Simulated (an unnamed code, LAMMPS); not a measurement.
## Relaxing glassy 43SiO2-23Al2O3-34BaO (mol %) (109 atoms)

Wanted: the relaxed structure of glassy 43SiO2-23Al2O3-34BaO (mol %) (109 atoms) and its electronic structure.

Calculated with the unnamed code; Kohn-Sham DFT, PBE, PAW (set soft_2), plane waves.

**1. Set-up**

The cell holds 109 atoms: 15 Si, 16 Al, 12 Ba and 66 O. Its edges and angles: a = 11.621 Å, b = 11.621 Å, c = 11.621 Å, α = 90.0°, β = 90.0°, γ = 90.0°. 109 atoms (15 Si, 16 Al, 12 Ba, 66 O) placed at random at 3.69 g/cm³, melted at 4000 K for 10 ps at fixed volume with the Morse and Coulomb pair potential with partial charges (Pedone, Malavasi, Menziani, Cormack and Segre, J. Phys. Chem. B 110, 11780 (2006)). Quenched from 4000 K to 300 K at 50 K/ps and fixed volume, held 10 ps at zero pressure.

Before any run, some limits are plain. The quench rate of 50 K/ps is orders of magnitude faster than experiment, which tends to freeze in extra defects. The network of bonds at the start is that of the classical potential that made the cell. Only the Γ point is sampled, in a cell whose shortest periodic width is 12 Å. No spin–orbit coupling is included, so levels derived from the heavy atoms are approximate.

**2. The classical run that made the cell**

A classical potential makes the cell.

This step: classical MD, Morse and Coulomb pair potential with partial charges (Pedone, Malavasi, Menziani, Cormack and Segre, J. Phys. Chem. B 110, 11780 (2006)) (LAMMPS 22 Jul 2025 - Update 4).

in.lmp reads:

```
# melt-quench of Si15Al16Ba12O66
units metal
atom_style charge
boundary p p p
region box block 0 11.7018 0 11.7018 0 11.7018
create_box 4 box
mass 1 28.0850   # Si
mass 2 26.9815   # Al
mass 3 137.3270   # Ba
mass 4 15.9990   # O
create_atoms 1 random 15 815639 NULL overlap 1.5 maxtry 2000
create_atoms 2 random 16 815646 NULL overlap 1.5 maxtry 2000
create_atoms 3 random 12 815653 NULL overlap 1.5 maxtry 2000
create_atoms 4 random 66 815660 NULL overlap 1.5 maxtry 2000
pair_style hybrid/overlay pedone 5.5 coul/long 8.0
pair_coeff * * coul/long
pair_coeff 1 4 pedone 0.340554 2.006700 2.100000 1   # Si-O
pair_coeff 2 4 pedone 0.361581 1.900442 2.164818 0.9   # Al-O
pair_coeff 3 4 pedone 0.065011 1.547596 3.393410 5   # Ba-O
pair_coeff 4 4 pedone 0.042395 1.379316 3.618701 22   # O-O
set type 1 charge 2.4
set type 2 charge 1.8
set type 3 charge 1.2
set type 4 charge -1.2
kspace_style pppm 1.0e-4
neigh_modify delay 0 every 1 check yes
thermo_style custom step time temp pe press density
thermo_modify norm yes
timestep 0.002
thermo 100
min_style cg
minimize 1e-4 1e-4 200 2000
reset_timestep 0
velocity all create 4000 815640 mom yes dist gaussian
# [... 11 lines left out ...]
fix md all nvt temp 4000 300 0.2
run 37000 post no
unfix md
thermo 1666
fix md all npt temp 300 300 0.2 iso 0 0 2
run 5000 post no
unfix md
write_dump all custom glass.dump id type xs ys zs modify sort id
```

The run is started by

```console
> lmp -in in.lmp -log none -nocite
```

Numbers of over 12 decimals in the logs are rounded to 6 here.

Output:

```text
LAMMPS (22 Jul 2025 - Update 4)
Created orthogonal box = (0 0 0) to (11.7018 11.7018 11.7018)
Created 15 atoms
Created 16 atoms
Created 12 atoms
Created 66 atoms
PPPM initialization ...
  G vector (1/distance) = 0.37572295
  grid = 12 12 12
  estimated relative force accuracy = 7.1138338e-05
   Step          Time           Temp          PotEng         Press         Density
         0   0              0              2.5639196      854217.57      3.6859973
        90   0.18           0             -13.597913     -23591.486      3.6859973
Minimization stats:
  Stopping criterion = energy tolerance
  Energy initial, next-to-last, final =
      2.56391963302369  -13.5965602128589  -13.5979133218108
  Force two-norm initial, final = 355.09924 2.3009796
  Iterations, force evaluations = 90 112
   Step          Time           Temp          PotEng         Press         Density
[... 7 lines left out ...]
      2499   4.998          3357.1006     -13.09224       52589.442      3.6859973
      3332   6.664          3467.9052     -13.219178      57082.782      3.6859973
      4165   8.33           3573.1403     -13.019499      41617.72       3.6859973
      4998   9.996          3930.396      -13.081937      38727.367      3.6859973
      5831   11.662         3541.1536     -13.092708      65946.907      3.6859973
[... 1 line left out ...]
   Step          Time           Temp          PotEng         Press         Density
[... 12 lines left out ...]
   Step          Time           Temp          PotEng         Press         Density
[... 1 line left out ...]
     43316   86.632         306.79794     -13.748083     -1138.8329      3.7826281
     44982   89.964         295.7401      -13.740317      9841.1072      3.7946092
     46648   93.296         314.81402     -13.742933      4908.0439      3.8060841
     48000   96             337.6858      -13.738763     -2155.6655      3.7629823
```

**3. Single point at the start**

The forces at the start show how far the geometry lies from a minimum of this functional.

input.yaml reads:

```yaml
crystal:
  lattice:
    - [11.62145, 0.0, 0.0]
    - [0.0, 11.62145, 0.0]
    - [0.0, 0.0, 11.62145]
  atoms:
    - { symbol: Si, position: [0.78288, 0.19385, 0.29656] }
    - { symbol: Si, position: [0.80207, 0.79395, 0.03293] }
    - { symbol: Si, position: [0.21759, 0.10452, 0.0902] }
    - { symbol: Si, position: [0.59002, 0.84745, 0.87033] }
    - { symbol: Si, position: [0.57255, 0.0851, 0.20437] }
    - { symbol: Si, position: [0.40856, 0.20743, 0.37557] }
    - { symbol: Si, position: [0.92188, 0.18265, 0.06225] }
    - { symbol: Si, position: [0.35328, 0.64206, 0.76818] }
    - { symbol: Si, position: [0.18366, 0.567, 0.14627] }
    - { symbol: Si, position: [0.33813, 0.74704, 0.28131] }
    - { symbol: Si, position: [0.56179, 0.15097, 0.57276] }
    - { symbol: Si, position: [0.04578, 0.52435, 0.60634] }
    - { symbol: Si, position: [0.32264, 0.34477, 0.15794] }
    - { symbol: Si, position: [0.05054, 0.34399, 0.92476] }
    - { symbol: Si, position: [0.99838, 0.95017, 0.66775] }
    - { symbol: Al, position: [0.02763, 0.27496, 0.6763] }
    - { symbol: Al, position: [0.01251, 0.94706, 0.95351] }
    - { symbol: Al, position: [0.65598, 0.29725, 0.02409] }
    - { symbol: Al, position: [0.56772, 0.63622, 0.66245] }
    - { symbol: Al, position: [0.3215, 0.46711, 0.92698] }
    - { symbol: Al, position: [0.79654, 0.84982, 0.28551] }
    - { symbol: Al, position: [0.16496, 0.08799, 0.81496] }
    - { symbol: Al, position: [0.84672, 0.16157, 0.55353] }
    - { symbol: Al, position: [0.90642, 0.61229, 0.18512] }
    - { symbol: Al, position: [0.427, 0.90764, 0.08113] }
    - { symbol: Al, position: [0.26705, 0.87543, 0.88101] }
    - { symbol: Al, position: [0.23471, 0.20641, 0.56916] }
    - { symbol: Al, position: [0.70732, 0.45076, 0.23486] }
    - { symbol: Al, position: [0.53344, 0.36114, 0.76367] }
    - { symbol: Al, position: [0.59252, 0.66982, 0.37675] }
    - { symbol: Al, position: [0.24942, 0.37107, 0.73788] }
    - { symbol: Ba, position: [0.78666, 0.13873, 0.8079] }
    - { symbol: Ba, position: [0.0528, 0.65094, 0.85383] }
    - { symbol: Ba, position: [0.07304, 0.04856, 0.38122] }
    - { symbol: Ba, position: [0.33999, 0.87456, 0.58149] }
    - { symbol: Ba, position: [0.03651, 0.75564, 0.44118] }
    - { symbol: Ba, position: [0.7805, 0.44893, 0.49155] }
    - { symbol: Ba, position: [0.35366, 0.501, 0.44659] }
    - { symbol: Ba, position: [0.52654, 0.6209, 0.08407] }
    - { symbol: Ba, position: [0.71544, 0.87263, 0.56007] }
    - { symbol: Ba, position: [0.03651, 0.33822, 0.31493] }
    - { symbol: Ba, position: [0.44236, 0.13811, 0.89104] }
    - { symbol: Ba, position: [0.76557, 0.51959, 0.85935] }
    - { symbol: O, position: [0.38942, 0.40572, 0.05616] }
    - { symbol: O, position: [0.46342, 0.11983, 0.28499] }
    - { symbol: O, position: [0.85531, 0.19512, 0.4118] }
    - { symbol: O, position: [0.51068, 0.22255, 0.47024] }
    - { symbol: O, position: [0.68305, 0.79374, 0.95622] }
    - { symbol: O, position: [0.89351, 0.72061, 0.29282] }
    - { symbol: O, position: [0.12332, 0.08053, 0.17523] }
    - { symbol: O, position: [0.46174, 0.85369, 0.94136] }
    - { symbol: O, position: [0.62175, 0.5345, 0.30918] }
    - { symbol: O, position: [0.03986, 0.4918, 0.47184] }
    - { symbol: O, position: [0.80226, 0.24339, 0.01299] }
    - { symbol: O, position: [0.58892, 0.7621, 0.76053] }
    - { symbol: O, position: [0.09868, 0.40938, 0.68124] }
    - { symbol: O, position: [0.37932, 0.32843, 0.28575] }
    - { symbol: O, position: [0.05008, 0.99373, 0.8001] }
    - { symbol: O, position: [0.84959, 0.4942, 0.23739] }
    - { symbol: O, position: [0.2735, 0.528, 0.77373] }
    - { symbol: O, position: [0.62524, 0.64869, 0.52303] }
    - { symbol: O, position: [0.43327, 0.59915, 0.8757] }
    - { symbol: O, position: [0.91198, 0.05628, 0.63247] }
    - { symbol: O, position: [0.25781, 0.6332, 0.24446] }
    - { symbol: O, position: [0.39189, 0.36222, 0.81946] }
    - { symbol: O, position: [0.21123, 0.43043, 0.18839] }
    - { symbol: O, position: [0.69976, 0.13768, 0.57653] }
    - { symbol: O, position: [0.58474, 0.17735, 0.09481] }
    - { symbol: O, position: [0.30377, 0.33948, 0.58378] }
    - { symbol: O, position: [0.53756, 0.23545, 0.68517] }
    - { symbol: O, position: [0.05013, 0.5971, 0.14736] }
    - { symbol: O, position: [0.88297, 0.28638, 0.61867] }
    - { symbol: O, position: [0.1786, 0.11659, 0.9597] }
    - { symbol: O, position: [0.23759, 0.57249, 0.02096] }
    - { symbol: O, position: [0.01846, 0.24404, 0.8271] }
    - { symbol: O, position: [0.41575, 0.65345, 0.65035] }
    - { symbol: O, position: [0.92857, 0.84422, 0.6828] }
    - { symbol: O, position: [0.10235, 0.95089, 0.58387] }
    [... 25 atom lines left out ...]
    - { symbol: O, position: [0.08669, 0.21651, 0.54956] }
    - { symbol: O, position: [0.97411, 0.44775, 0.90712] }
    - { symbol: O, position: [0.28277, 0.21972, 0.12478] }
    - { symbol: O, position: [0.25804, 0.82757, 0.36044] }
    - { symbol: O, position: [0.5094, 0.02587, 0.56546] }
    - { symbol: O, position: [0.18282, 0.37455, 0.90745] }
kpoints:
  mp_grid: { grid: [1, 1, 1] }
hamiltonian:
  xc: pbe
scf:
  occupations: { method: fixed }
output:
  forces: true
  stress: true
  populations: true
  dos:
    method: { smearing: { sigma: 0.15 } }
    de: 0.1
    projected: { site_lists: { Al: [Al], Ba: [Ba], O: [O], Si: [Si] } }
  eigenvalues: true
```

The run is started by

```console
> dft run input.yaml --threads 4 --pin off --max-ram 8192MiB --backend cpu --events-out ev --progress --plain --runs-dir out
```

Output:

```text
Engine: dft, x86_64-unknown-linux-gnu
Pseudopotentials: kind: paw
Pseudopotential: Si, paw, valence charge 4, recommended cutoff 420 eV (normal), Si.paw
Pseudopotential: Al, paw, valence charge 3, recommended cutoff 420 eV (normal), Al.paw
Pseudopotential: Ba, paw, valence charge 10, recommended cutoff 420 eV (normal), Ba.paw
Pseudopotential: O, paw, valence charge 6, recommended cutoff 420 eV (normal), O.paw
[... 5 lines on functional and potentials left out ...]
Crystal: 109 atoms, lattice volume = 1569.571 Å³
Basis set: ecut = 420 eV, 30839 PW (Γ), exchange–correlation on 160×160×160 points (8 copies of the dense FFT grid, shifted against one another)
Bands: 421, of which v1, the nominal top of the filled ones, is band 312 counted from 1 (311 counted from 0)
Symmetry: 1 space group operations
Space group: P1 (ITA 1), of the structure as read, at distance tolerance 1.2e-4 Å
k-points: 1
[... 9 lines on functional and potentials left out ...]
Initial density: superposition of atomic densities (neutral atoms: chi_scale 0, normalization atom), corrected by the library's trained network
Initial wavefunctions: pseudopotential atomic-orbital guess
Functional: x = pbe(κ = 0.804, μ = 0.219515), c = pbe(β = 0.066725)
SCF iter   1: F=—  HF=-127122.059984 eV  |F-HF|=—  |Δ(HF+E_count)|=         —  Δρ=2.17e-3  dr2=9.89e-2  ethr=1.77e-3  ⟨swp⟩=5.0  Hψ=1594  notcnv=0  defer=104
preconditioner: auto → Resta (q_TF=auto, 2.340 Å⁻¹)  ε∞=3.5  [insulator: Δε(μ)=3.176 eV  Ē_g=14.409 eV  n_scr=340 (ndim 8)  ℏωp=23.0 eV  f_vac=0.072  ε∞_Penn≈3.5]
SCF iter   2: F=—  HF=-127122.052715 eV  |F-HF|=—  |Δ(HF+E_count)|=   7.27e-3  Δρ=1.21e-3  dr2=2.38e-2  ethr=1.59e-5  ⟨swp⟩=2.0  Hψ=791  notcnv=0  defer=107
SCF iter   3: F=—  HF=-127122.055819 eV  |F-HF|=—  |Δ(HF+E_count)|=   3.10e-3  Δρ=5.28e-4  dr2=6.97e-3  ethr=3.82e-6  ⟨swp⟩=2.0  Hψ=557  notcnv=0  defer=107
SCF iter   4: F=—  HF=-127122.056469 eV  |F-HF|=—  |Δ(HF+E_count)|=   6.50e-4  Δρ=1.81e-4  dr2=5.88e-4  ethr=1.12e-6  ⟨swp⟩=2.0  Hψ=557  notcnv=0  defer=107
SCF iter   5: F=—  HF=-127122.056568 eV  |F-HF|=—  |Δ(HF+E_count)|=   9.87e-5  Δρ=1.23e-4  dr2=2.14e-4  ethr=9.43e-8  ⟨swp⟩=2.0  Hψ=617  notcnv=0  defer=107
SCF iter   6: F=—  HF=-127122.056596 eV  |F-HF|=—  |Δ(HF+E_count)|=   2.83e-5  Δρ=3.12e-5  dr2=1.76e-5  ethr=3.43e-8  ⟨swp⟩=2.0  Hψ=557  notcnv=0  defer=103
SCF iter   7: F=—  HF=-127122.056420 eV  |F-HF|=—  |Δ(HF+E_count)|=   1.76e-4  Δρ=1.68e-5  dr2=3.94e-6  ethr=2.82e-9  ⟨swp⟩=3.0  Hψ=619  notcnv=0  defer=103
SCF iter   8: F=—  HF=-127122.056421 eV  |F-HF|=—  |Δ(HF+E_count)|=   1.44e-6  Δρ=7.48e-6  dr2=8.90e-7  ethr=6.32e-10  ⟨swp⟩=2.0  Hψ=588  notcnv=0  defer=103
SCF iter   9: F=—  HF=-127122.056422 eV  |F-HF|=—  |Δ(HF+E_count)|=   5.26e-7  Δρ=2.45e-6  dr2=1.05e-7  ethr=1.43e-10  ⟨swp⟩=2.0  Hψ=567  notcnv=0  defer=103
SCF iter  10: F=-127122.056422 eV  HF=-127122.056422 eV  |F-HF|=1.40e-9  |Δ(HF+E_count)|=   7.01e-8  Δρ=1.34e-6  dr2=2.58e-8  ethr=1.60e-11  ⟨swp⟩=22.0  Hψ=3398  notcnv=0
SCF 1 converged in 10 iterations: F = -127122.056422 eV  dr2 = 2.58e-8
  greatest PAW one-centre occupation: 0.955 electrons in one spin orbital (limit 2), on the Ba atom at site 31 (counted from 0), in its partial waves of l = 0
SCF converged after 10 iterations
Free energy (F): -127122.056422 eV
Harris-Foulkes:  -127122.056422 eV  (|F-HF|=1.40e-9)
Internal energy: -127122.056422 eV  (E = F + TS)
E sigma→0 (E₀):  -127122.056422 eV
Fermi energy:    5.802571 eV
--- Per-component energies (eV) ---
  E_band       = -1627.608985
  E_kinetic    = 14908.503560
  E_local      = -35566.382727  (includes V_loc(G=0)·N_el)
  E_nonlocal   = 4388.813721
  E_hartree    = 13355.250507
  E_xc         = -8441.370076
  E_vxc        = -9124.188524  (∫ρ·V_xc dr)
  E_paw        = -88368.557455  (= ΣΔE_a)
  E_vpaw       = -2945.021415  (= ΣTr[D̂ρ^β])
  E_aug_tail   = 0.167312  (compensation charges beyond the density's cutoff)
  E_ewald      = -27398.481264
  E_smearing   = -0.000000  (= −TS)
  E_closure    = -0.000000  (closes the sum)
  Σ components = -127122.056422   (vs F -127122.056422, Δ=0.00e0)
--- Forces (eV/Å), atoms counted from 1 ---
  atom   1  Si    -0.22927148     1.53469982    -2.48829694
  atom   2  Si     0.12813667     3.10121501     1.24370739
  atom   3  Si     2.47032940    -1.07904834    -3.00183500
  atom   4  Si    -1.28240824     0.57694124     0.00590620
  atom   5  Si    -1.57047377     2.46425584    -2.56712008
  atom   6  Si     0.85498911     0.39455308    -1.76229814
  atom   7  Si    -1.84970348     2.04625981    -1.12335079
  atom   8  Si    -0.73975193    -2.30436656     3.32016031
  atom   9  Si     0.39365013    -0.72586661    -0.58547598
  atom  10  Si    -3.16331749    -0.16314453     2.67051786
  atom  11  Si     0.46558428    -0.56070056     2.45234389
  atom  12  Si     1.25088282    -0.62893641    -0.35535513
  atom  13  Si    -0.98098433     0.34851487     0.11487380
  atom  14  Si     0.85275915    -3.16456746    -0.47535239
[...]
atom 108  O     -0.92851119    -1.68293511     0.55224918
  atom 109  O      2.91171550     0.25567784    -0.80710124
  max |Σ_I F_I| component: 7.52e-5 eV/Å
--- Stress (GPa, compression-positive) ---
        5.042075       1.490888       0.259418
        1.490883       7.617836      -0.727814
        0.259416      -0.727811       5.249913
  P = ⅓ Tr σ = 5.9699 GPa (59.699 kbar)
--- Band table (eV) ---
  k-point 0: bands = ["-21.3055", "-21.0307", "-20.9408", "-20.9059", [... 405 levels ...], "14.1571", "14.1638", "14.1759", "14.1896", "14.2306", "14.2439", "14.2538", "14.2912", "14.3193", "14.3379", "14.3467", "14.3674"]
--- Löwdin populations: 109 sites ---
  site symbol       q [e]
     0     Si      2.2804
     1     Si      2.3073
     2     Si      2.3025
[...]
108      O      6.8091
  spilling = 0.012828 (of n_electrons = 624.000000)
```

Run time: 10 s. Hardware: 4 threads of AMD EPYC 9R45, shared host; peak memory 2.2 GiB.

The run gave:

```
free energy                                      : -127122.0564 eV
free energy per atom                             : -1166.2574 eV/atom
SCF cycles                                       : 10
pressure                                         : 5.97 GPa
r.m.s. force component                           : 1.35 eV/Å
longest force                                    : 6.098 eV/Å
Fermi energy                                     : 5.803 eV
gap (highest filled to lowest empty level) : 3.081 eV
spilling of the projection                       : 0.01283
```

The r.m.s. force component of 1.3 eV/Å and the pressure of 6.0 GPa set the starting point.

Neighbours are counted within 2.23 Å (O-Al), 2.12 Å (O-Si), 3.29 Å (O-Ba).

Length of the force by element and coordination:

```csv
element,coordination,atoms,mean length of the force (eV/Å),spread,least,most
Al,all,16,1.76,0.890,0.713,3.96
Al,3,1,1.08,0,1.08,1.08
Al,4,13,1.95,0.878,0.851,3.96
Al,6,2,0.841,0.128,0.713,0.969
Ba,all,12,0.918,0.245,0.480,1.19
Ba,5,1,0.970,0,0.970,0.970
Ba,6,3,0.928,0.211,0.644,1.15
Ba,7,3,0.757,0.242,0.480,1.07
Ba,8,5,0.998,0.244,0.524,1.19
O,all,66,2.07,1.23,0.313,6.10
O,2,8,2.23,1.47,0.313,4.67
O,3,39,2.05,1.28,0.317,6.10
O,4,17,2.13,1.01,0.542,3.71
O,5,2,1.25,0.307,0.940,1.55
Si,all,15,2.83,1.14,1.01,4.22
```

[end of part 1 of 4]

[Logs are printed without paths, hosts, clocks, repeated set-up lines and the standing remarks that a program may print on its own settings, such as how far it seeks lower states.]

[Hosts, paths, dates, database ids (printed as entryN), source tags and the programs' standing remarks are cut or masked in the printed files.]
